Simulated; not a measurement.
# Angle-resolved view of the (100) face of bcc W (8-atom slab), part 2 of 3

Wanted: the bands by layer, the work function or ionisation potential, and valence spectra of the (100) face of bcc W (8-atom slab). Spin–orbit coupling is left out of the bands unless a step names it.

What experiments report for this system:
- Band energy, second peak, energy below Fermi level (Ref. 1): 0.78 eV (field emission energy spectroscopy; clean tungsten facet, earlier experiment; literature value; field emission peak position, energy given as positive below Fermi level). Quoted in “Surface States and Resonances in Field Emission from Low Index Facets of Clean Tungsten”, 2001, arxiv:cond-mat/0105500.

DFT, PBEsol, plane-wave PAW, default files, scalar-relativistic.

So far, work function, upper face (eV): step 2 (relaxation) 4.20.

### Step 3. Layer-resolved bands, DOS and potential (continued)

A(k,E), total over k along the path and E. Zero: Fermi level.

Ten even steps from '_' (0.1 eV⁻¹) to '@' (9.5 eV⁻¹), each cell a mean:
```
__::==..::::::::------==--======++++--::----------..--::..__
____----......::::==--::::::--++++------::........--..::____
______==--::::::--==++**++++**++====--------------......____
--..__..--==--==++****##%%##==--::----========++--::::__..--
..::..__..::::::--==######%%**++--::==++========++--....::..
....::______....::::::**@@**----====--::------::..--::::....
----::::....::::----**##**####++==++++==--::::----::==::----
::::--++==----====**++::::::++********++==--------++==++::::
==++******====****++::..____::==++==----==--::::--++++++**==
##++++##@@@@%%**==..__________..====--==++**++++======--++##
++**####%%@@**==....________....::--======++**##**##%%%%**++
%%%%##**++**##==::::................::--==--==++++====**%%%%
======----==++++==--::......::........::......::::--========
....::--==----======------------::::------------::----::....
....::::::------==------------==++++--::........::++--::....
--::::::::......--==----::----====::::..::----++##--::::----
....::............::==++++++==--::::..::----==++--::--::....
----::..........______..::....____..::======--::______::----
__________....__....____________....::--::..________________
____________....__....______....__..::______________________
______________....____......____....________________________
______________......____________....________________________
```
Columns: k along the path (Å⁻¹) from 0 to 3.39; rows upwards: E (eV) from -7.7 to 1.29.

A(k,E), top over k along the path and E. Zero: Fermi level.

Ten even steps from '_' (0.02 eV⁻¹) to '@' (2.96 eV⁻¹), each cell a mean:
```
__::**::::----..::::::----------====::::--::--::::::==--::__
____====....::::::--::..::::--====::::::..........==::::..__
______++++--::----==++**++++++++::::::::::::----==..::::____
..____..==**++****##**%%@@%%++::::::::------==++------____..
__..____..::----==**%%%%%%@@%%**--::--==--------++--..__..__
..__..______..::::::::==**++--====----::::::::....::....__..
--::............::::====--====----++++--::::::::....--..::--
::::--==----::::::==--......--==++++++++------::::----==::::
++**##**++------==--..______..::==----::----::..::--==++**++
##**++##%%##**++--..__________..::----==========--------++##
====++++++**==--..____________......--------++++****##**====
============**--::....................::::::::----------====
--::::::--====++==--::::..::::................::------::----
____..::::::::----========------::::--==========--::::..____
................::::::::::::::--++++--::........::--::......
::::::....__....::::::::::::::::::..........::----::..::::::
____..____....____..::------::::........::::--::........____
......________..______......______....::::::::..______......
____________..__..______________..........__________________
______________..__....______....__....______________________
________________..____......______..________________________
__________________..____________..__________________________
```
Columns: k along the path (Å⁻¹) from 0 to 3.39; rows upwards: E (eV) from -7.7 to 1.29.

A(k,E), middle over k along the path and E. Zero: Fermi level.

Values in eV⁻¹, 12 rows by 16 columns, each cell a mean:
```
0.15 0.30 0.28 0.34 1.19 1.23 0.97 1.16 1.63 1.40 1.07 0.81 0.89 0.47 0.22 0.15
0.66 0.21 0.28 0.28 0.60 1.51 1.54 1.66 1.41 1.57 1.38 1.36 0.85 0.26 0.20 0.65
0.82 0.58 0.28 0.36 0.53 1.13 1.77 1.42 0.93 0.99 1.46 1.38 1.14 0.67 0.63 0.82
0.74 1.09 0.45 0.55 1.03 2.22 3.01 2.59 1.59 1.87 1.40 1.18 1.43 1.08 1.28 0.75
0.92 1.34 1.83 1.83 2.48 1.38 0.50 0.94 1.88 1.47 1.39 1.17 1.10 2.19 1.51 0.93
1.81 2.48 3.42 2.78 1.11 0.35 0.23 0.33 0.92 1.47 1.32 1.79 1.82 1.80 2.09 1.78
3.27 2.43 1.61 1.81 1.07 0.68 0.57 0.57 0.46 0.55 1.28 1.20 1.46 1.40 2.17 3.29
0.49 0.87 1.60 1.55 1.45 1.00 0.85 0.88 0.87 1.09 0.65 0.42 0.47 1.05 1.04 0.49
0.54 0.77 0.80 0.73 1.24 1.57 1.23 1.40 1.66 0.97 0.81 1.34 2.00 2.16 0.78 0.54
1.19 0.96 0.57 0.38 0.40 0.60 1.13 0.89 0.47 0.78 1.59 1.61 1.13 0.42 1.04 1.19
0.15 0.12 0.27 0.51 0.30 0.39 0.29 0.35 0.42 0.68 0.61 0.31 0.13 0.08 0.10 0.15
0.05 0.04 0.05 0.33 0.36 0.15 0.24 0.17 0.24 0.51 0.08 0.06 0.05 0.04 0.04 0.05
```
Columns: k along the path (Å⁻¹) from 0 to 3.39; rows upwards: E (eV) from -7.7 to 1.29.

Peaks of A(k,E) at the labelled points: for each region the eleven nearest the zero at most, each over 6 % of that point's highest, and the highest may be left out; weight and spread sum the levels within three half widths or 0.3 eV, so near peaks share levels. Peaks of the spectral function, the first 40 of 81 rows:

| point | weight on | E (eV) | A (1/eV) | weight near the peak | rms spread of levels (eV) |
| --- | --- | --- | --- | --- | --- |
| M | total | -4.98 | 4.579 | 2 | 0 |
| M | total | -3.7 | 6.493 | 6 | 0.147 |
| M | total | -3.42 | 10.26 | 8 | 0.236 |
| M | total | -3.08 | 6.685 | 6 | 0.167 |
| M | total | -2.58 | 9.253 | 4 | 0.032 |
| M | total | -2.08 | 5.362 | 2 | 0 |
| M | total | -1.26 | 4.695 | 2 | 0 |
| M | total | -0.08 | 4.5 | 2 | 0 |
| M | top | -5.88 | 0.604 | 0.258 | 0 |
| M | top | -4.98 | 1.255 | 0.562 | 0 |
| M | top | -3.72 | 1.401 | 0.924 | 0.158 |
| M | top | -3.42 | 1.352 | 1.413 | 0.281 |
| M | top | -3.06 | 1.531 | 1.548 | 0.331 |
| M | top | -2.58 | 3.03 | 1.351 | 0.032 |
| M | top | -2.08 | 1.936 | 0.758 | 0 |
| M | top | -1.26 | 1.309 | 0.555 | 0 |
| M | top | -0.08 | 0.709 | 0.297 | 0 |
| M | middle | -5.88 | 2.44 | 1.124 | 0 |
| M | middle | -4.98 | 0.881 | 0.341 | 0 |
| M | middle | -3.44 | 5.681 | 3.875 | 0.203 |
| M | middle | -2.58 | 2.071 | 0.826 | 0.032 |
| M | middle | -2.08 | 1.135 | 0.388 | 0 |
| M | middle | -1.26 | 1.384 | 0.588 | 0 |
| M | middle | -0.08 | 2.447 | 1.123 | 0 |
| Γ | total | -4.86 | 3.25 | 2 | 0.163 |
| Γ | total | -4.54 | 3.369 | 3 | 0.263 |
| Γ | total | -4.18 | 3.868 | 3 | 0.202 |
| Γ | total | -3.36 | 2.51 | 1 | 0 |
| Γ | total | -1.64 | 3.329 | 1 | 0 |
| Γ | total | -1.1 | 12.21 | 8 | 0.162 |
| Γ | total | -0.8 | 8.941 | 8 | 0.162 |
| Γ | total | -0.24 | 11.12 | 6 | 0.113 |
| Γ | total | 0.28 | 6.097 | 3 | 0.126 |
| Γ | total | 0.86 | 3.23 | 1 | 0 |
| Γ | top | -4.84 | 0.665 | 0.466 | 0.156 |
| Γ | top | -4.52 | 0.997 | 0.861 | 0.245 |
| Γ | top | -4.18 | 1.407 | 1.073 | 0.194 |
| Γ | top | -3.36 | 0.522 | 0.191 | 0 |
| Γ | top | -1.64 | 0.606 | 0.177 | 0 |
| Γ | top | -1.08 | 1.785 | 1.526 | 0.159 |

The DOS has structure finer than the step of the table below, so its rows give means over 0.5 eV, whole bins alone (the curve runs from -11.1 to 1.02 eV). Peaks (eV: height): total -4.17: 8.22, -3.17: 12.3, -2.08: 10.5, -0.38: 10.3; W 5d -4.17: 6.59, -3.17: 11.9, -0.38: 9.18; W 6s -6.58: 1.26, -5.97: 1.68, -5.47: 1.71, -4.17: 1.46; W 6p* -1.48: 0.491, -0.17: 0.552.

* holds the states left over by the projection beside any projected weight of its own. The DOS by E, zero at the Fermi level; means over each step; values in states/eV/cell:

| E (eV) | total | W 5d | W 6s | W 6p* |
| --- | --- | --- | --- | --- |
| -10.0 | 0 | 0 | 0 | 0 |
| -9.5 | 0.0230 | 4.7e-5 | 0.0228 | 1.8e-4 |
| -9.0 | 0.232 | 0.00103 | 0.228 | 0.00260 |
| -8.5 | 0.394 | 0.00626 | 0.380 | 0.00779 |
| -8.0 | 0.613 | 0.0238 | 0.573 | 0.0159 |
| -7.5 | 0.651 | 0.0457 | 0.586 | 0.0193 |
| -7.0 | 1.06 | 0.133 | 0.894 | 0.0351 |
| -6.5 | 1.50 | 0.371 | 1.09 | 0.0453 |
| -6.0 | 3.50 | 1.95 | 1.48 | 0.0696 |
| -5.5 | 4.95 | 3.35 | 1.51 | 0.0881 |
| -5.0 | 6.17 | 4.82 | 1.25 | 0.108 |
| -4.5 | 7.47 | 6.20 | 1.13 | 0.136 |
| -4.0 | 6.66 | 5.53 | 0.981 | 0.140 |
| -3.5 | 7.17 | 6.77 | 0.255 | 0.146 |
| -3.0 | 11.2 | 10.7 | 0.226 | 0.245 |
| -2.5 | 9.76 | 9.02 | 0.455 | 0.279 |
| -2.0 | 10.3 | 9.12 | 0.797 | 0.433 |
| -1.5 | 8.39 | 7.15 | 0.788 | 0.453 |
| -1.0 | 4.32 | 3.49 | 0.492 | 0.331 |
| -0.5 | 7.98 | 7.12 | 0.464 | 0.397 |
| 0.0 | 6.77 | 5.87 | 0.468 | 0.437 |
| 0.5 | 4.64 | 3.93 | 0.400 | 0.308 |

This run's widths, added to any smearing of the DOS itself: Gaussian 0.2 eV, Lorentzian 0.1 eV plus 0.05 an eV of depth. Intensity against binding energy, zero at the Fermi level; values in % of the maximum within 13 eV:

| binding energy (eV) | 21.2 eV | 40.8 eV | 1486.7 eV | 5414.7 eV | 8047.8 eV |
| --- | --- | --- | --- | --- | --- |
| -1.0 | 1.60 | 1.68 | 1.59 | 1.62 | 1.66 |
| -0.5 | 3.13 | 3.41 | 3.07 | 3.12 | 3.18 |
| 0.0 | 35.6 | 41.8 | 34.0 | 34.2 | 34.7 |
| 0.5 | 78.5 | 90.6 | 75.4 | 75.6 | 76.6 |
| 1.0 | 42.1 | 43.8 | 42.0 | 43.4 | 44.8 |
| 1.5 | 73.7 | 72.2 | 74.4 | 76.3 | 78.2 |
| 2.0 | 91.0 | 88.9 | 91.6 | 93.3 | 95.0 |
| 2.5 | 90.8 | 89.4 | 90.6 | 91.2 | 91.9 |
| 3.0 | 99.8 | 96.3 | 99.7 | 99.6 | 99.7 |
| 3.5 | 68.4 | 63.7 | 69.2 | 69.9 | 70.5 |
| 4.0 | 57.5 | 56.5 | 58.7 | 61.0 | 63.5 |
| 4.5 | 58.5 | 55.4 | 60.6 | 63.6 | 66.7 |
| 5.0 | 45.8 | 41.3 | 48.6 | 52.2 | 55.7 |
| 5.5 | 32.3 | 28.6 | 35.5 | 39.8 | 44.1 |
| 6.0 | 19.3 | 16.9 | 22.3 | 26.5 | 30.7 |
| 6.5 | 7.41 | 6.61 | 9.67 | 13.0 | 16.4 |
| 7.0 | 3.58 | 3.26 | 5.35 | 8.07 | 10.8 |
| 7.5 | 2.02 | 1.86 | 3.30 | 5.28 | 7.29 |
| 8.0 | 1.32 | 1.23 | 2.43 | 4.13 | 5.87 |
| 8.5 | 0.904 | 0.846 | 1.67 | 2.87 | 4.08 |
| 9.0 | 0.666 | 0.624 | 1.14 | 1.88 | 2.63 |
| 9.5 | 0.521 | 0.489 | 0.720 | 1.03 | 1.34 |
| 10.0 | 0.426 | 0.400 | 0.516 | 0.655 | 0.795 |
| 10.5 | 0.357 | 0.336 | 0.414 | 0.501 | 0.589 |
| 11.0 | 0.305 | 0.288 | 0.346 | 0.408 | 0.470 |

Maxima picked by a test of local sharpness, so broad peaks and shoulders can be missing; peaks within 0.45 eV of a curve's cut are left out. Valence peaks, by row:

| photon energy (eV) | binding energy (eV) | height (% of the maximum within 13 eV) | main shell | its share (%) |
| --- | --- | --- | --- | --- |
| 21.2 | 4.25 | 60.11 | W 5d | 99.7 |
| 21.2 | 3.05 | 100 | W 5d | 99.76 |
| 21.2 | 2.15 | 92.16 | W 5d | 99.55 |
| 21.2 | 0.4 | 85.72 | W 5d | 99.45 |
| 40.8 | 4.2 | 58.88 | W 5d | 99.79 |
| 40.8 | 2.85 | 97.5 | W 5d | 99.89 |
| 40.8 | 2.15 | 90.05 | W 5d | 99.8 |
| 40.8 | 0.4 | 100 | W 5d | 99.8 |
| 1487 | 4.25 | 61.82 | W 5d | 95.92 |
| 1487 | 3.05 | 100 | W 5d | 99.19 |
| 1487 | 2.15 | 92.57 | W 5d | 98.12 |
| 1487 | 0.4 | 82.07 | W 5d | 98.18 |
| 5415 | 4.25 | 64.76 | W 5d | 90.37 |
| 5415 | 3.05 | 100 | W 5d | 98.03 |
| 5415 | 2.15 | 93.96 | W 5d | 95.43 |
| 5415 | 0.4 | 82.27 | W 5d | 95.57 |
| 8048 | 4.25 | 67.84 | W 5d | 85.26 |
| 8048 | 3.05 | 100 | W 5d | 96.9 |
| 8048 | 2.1 | 95.51 | W 5d | 92.62 |
| 8048 | 0.4 | 83.32 | W 5d | 93.12 |

The planar mean, electrostatic potential oscillates, so the rows of the table below give means over windows of 1.55 Å about each position, cut where the curve ends. Its maxima inside the range that stand out by 2 % of the span (Å: eV): 8.9: -12.7, 10.4: -8.95, 12.0: -9.88, 13.5: -9.30, 15.1: -9.88, 16.6: -8.95, 18.2: -12.7. Its minima: 8.3: -15.1, 9.6: -15.5, 11.1: -15.1, 12.7: -15.2, 14.4: -15.2, 15.9: -15.1, 17.5: -15.5, 18.8: -15.1.

From the Fermi level. Table of planar mean, electrostatic potential by z; means over each step:

z (Å), planar mean, electrostatic potential (eV) and a bar from the least value:
```
     0.78        4.2 ##############################
     2.33        4.2 ##############################
     3.88        4.2 ##############################
     5.43        4.1 ##############################
     6.98       -0.2 #######################
     8.53      -13.5 #
    10.08      -12.3 ###
    11.63      -12.6 ##
    13.18      -12.4 ##
    14.73      -12.7 ##
    16.28      -12.2 ###
    17.83      -13.9 
    19.38       -8.0 ##########
    20.93        3.5 #############################
    22.48        4.2 ##############################
    24.03        4.2 ##############################
    25.58        4.2 ##############################
```

Shapes are the site's partial DOS without matrix elements, which overweights lines from ligand s bands. Intensity, W L-beta5 against emission energy less the core level's binding energy, zero at the Fermi level; read off at these points:

| emission energy less the core level's binding energy (eV) | intensity, W L-beta5 (% of the unpolarised maximum) |
| --- | --- |
| -11.000 | 12.6 |
| -10.750 | 13.4 |
| -10.500 | 14.3 |
| -10.250 | 15.3 |
| -10.000 | 16.3 |
| -9.750 | 17.5 |
| -9.500 | 18.8 |
| -9.250 | 20.2 |
| -9.000 | 21.7 |
| -8.750 | 23.5 |
| -8.500 | 25.4 |
| -8.250 | 27.5 |
| -8.000 | 29.8 |
| -7.750 | 32.4 |
| -7.500 | 35.3 |
| -7.250 | 38.4 |
| -7.000 | 41.7 |
| -6.750 | 45.4 |
| -6.500 | 49.2 |
| -6.250 | 53.3 |
| -6.000 | 57.6 |
| -5.750 | 62.0 |
| -5.500 | 66.5 |
| -5.250 | 70.9 |
| -5.000 | 75.3 |
| -4.750 | 79.5 |
| -4.500 | 83.6 |
| -4.250 | 87.3 |
| -4.000 | 90.7 |
| -3.750 | 93.7 |
| -3.500 | 96.2 |
| -3.250 | 98.1 |
| -3.000 | 99.4 |
| -2.750 | 100.0 |
| -2.675 | 100.0 |
| -2.500 | 99.8 |
| -2.250 | 98.9 |
| -2.000 | 97.3 |
| -1.750 | 95.0 |
| -1.500 | 92.1 |
| -1.250 | 88.6 |
| -1.000 | 84.7 |
| -0.750 | 80.4 |
| -0.500 | 75.9 |
| -0.250 | 71.1 |
| 0.000 | 66.2 |
| 0.250 | 61.4 |
| 0.500 | 56.6 |
| 0.750 | 52.0 |
| 1.000 | 47.7 |
| 1.250 | 43.6 |

Shapes are the site's partial DOS without matrix elements, which overweights lines from ligand s bands. Emission peaks, by row:

| line | energy (eV) | height (%) |
| --- | --- | --- |
| W L-beta5 | -2.7 | 100 |

The spectra weight each projected shell by its atomic cross section (Dirac–Hartree–Slater) and angular factor, for linear light with the analyser at 0° from the polarisation. Broadening, on top of any smearing of the DOS itself: a Gaussian of 0.2 eV and a Lorentzian of 0.1 eV plus 0.05 times the binding energy (full widths), Fermi edge at 20 K. Each atom is damped by exp[−depth/(λ cos θ)], θ = 45° from the normal, λ from the universal curve. Curves are cut 10 eV under the photon energy, above any shell that the free atom's threshold puts out of reach, or at the lower edge of the window: 11.1 eV at 21.2 eV, 11.1 eV at 40.8 eV, 11.1 eV at 1486.7 eV, 11.1 eV at 5414.7 eV and 11.1 eV at 8047.8 eV. A star in tables and legends marks shells that hold the states left over by the projection (2.1 % of the filled ones), a stand-in for orbitals that the files don't project on. Dipole terms alone, which is rough above 3 keV; no background, satellites or final-state effects.

How the area divides among the shells (%):

| shell | 21.2 eV | 40.8 eV | 1486.7 eV | 5414.7 eV | 8047.8 eV |
| --- | --- | --- | --- | --- | --- |
| W 6s | 0.1 | 0.1 | 3.5 | 8.5 | 13.1 |
| W 5d | 99.6 | 99.8 | 96.2 | 90.9 | 86.1 |

Cross sections used, in Mb an electron:

| shell | 21.2 eV | 40.8 eV | 1486.7 eV | 5414.7 eV | 8047.8 eV |
| --- | --- | --- | --- | --- | --- |
| W 6s | 0.033 | 0.013 | 2.4e-4 | 2.6e-5 | 1.2e-5 |
| W 5d | 5.5 | 1.7 | 0.0015 | 6.4e-5 | 1.9e-5 |

Regions along c: top from 16.7 to 22.9 Å, middle from 11.3 to 15.7 Å.

States with weight above 0.08 nearest the zero at M of the zone, within the window kept, -7.9 to 1.3 eV (levels that the program groups as degenerate share a row):

| E (eV) | weight, total | weight, top | weight, middle |
| --- | --- | --- | --- |
| -4.99 | 2.00 | 0.56 | 0.34 |
| -3.74 | 2.00 | 0.52 | 0.86 |
| -3.44 | 2.00 | 0.10 | 1.54 |
| -3.41 | 2.00 | 0.31 | 0.87 |
| -3.07 | 2.00 | 0.49 | 0.61 |
| -2.61 | 2.00 | 0.65 | 0.40 |
| -2.55 | 2.00 | 0.70 | 0.42 |
| -2.07 | 2.00 | 0.76 | 0.39 |
| -1.26 | 2.00 | 0.56 | 0.59 |
| -0.08 | 2.00 | 0.30 | 1.12 |

States with weight above 0.08 nearest the zero at Γ of the zone, within the window kept, -7.9 to 1.3 eV (levels that the program groups as degenerate share a row):

| E (eV) | weight, total | weight, top | weight, middle |
| --- | --- | --- | --- |
| -1.09 | 2.00 | 0.31 | 0.86 |
| -0.84 | 1.00 | 0.35 | 0.11 |
| -0.76 | 2.00 | 0.61 | 0.47 |
| -0.31 | 2.00 | 0.75 | 0.36 |
| -0.23 | 1.00 | 0.49 | 0.01 |
| -0.22 | 1.00 | 0.49 | 0.01 |
| -0.18 | 1.00 | 0.29 | 0.42 |
| 0.02 | 1.00 | 0.29 | 0.37 |
| 0.29 | 2.00 | 0.66 | 0.51 |
| 0.86 | 1.00 | 0.17 | 0.42 |

States with weight above 0.08 nearest the zero at X of the zone, within the window kept, -7.9 to 1.3 eV (levels that the program groups as degenerate share a row):

| E (eV) | weight, total | weight, top | weight, middle |
| --- | --- | --- | --- |
| -3.35 | 2.00 | 0.30 | 1.07 |
| -2.79 | 2.00 | 0.32 | 0.92 |
| -2.78 | 2.00 | 0.60 | 0.35 |
| -2.33 | 2.00 | 0.59 | 0.41 |
| -1.80 | 2.00 | 0.59 | 0.77 |
| -1.12 | 2.00 | 0.59 | 0.72 |
| -0.54 | 2.00 | 0.48 | 0.67 |
| -0.12 | 2.00 | 0.43 | 0.86 |
| 0.42 | 2.00 | 0.44 | 0.77 |
| 1.29 | 2.00 | 0.56 | 0.62 |

The largest force component on a free atom is 0.064 eV/Å, so the geometry isn't quite at rest for these settings. At the Fermi level the DOS is 6.19 states/eV a cell, and on the broadened curves W 5d holds 87 % of the total there.

The run (SCF, states at listed k-points and DOS, PBEsol, W, 8 atoms, k-mesh 12×12×1, cutoff 420 eV) took 24 s on 4 threads of Intel Xeon at 2.80GHz (Skylake/Cascade Lake), shared host.

(Part 2 of 3 ends here.)

[Logs are printed without paths, hosts, clocks, repeated set-up lines and the standing remarks that a program may print on its own settings, such as how far it seeks lower states.]

[Hosts, paths, dates, database ids (printed as entryN), source tags and the programs' standing remarks are cut or masked in the printed files.]

[Maps of the electrostatic potential energy from the program leave out the sawtooth potential of an applied field or a dipole correction, so their vacuum need not be flat; work functions include it.]
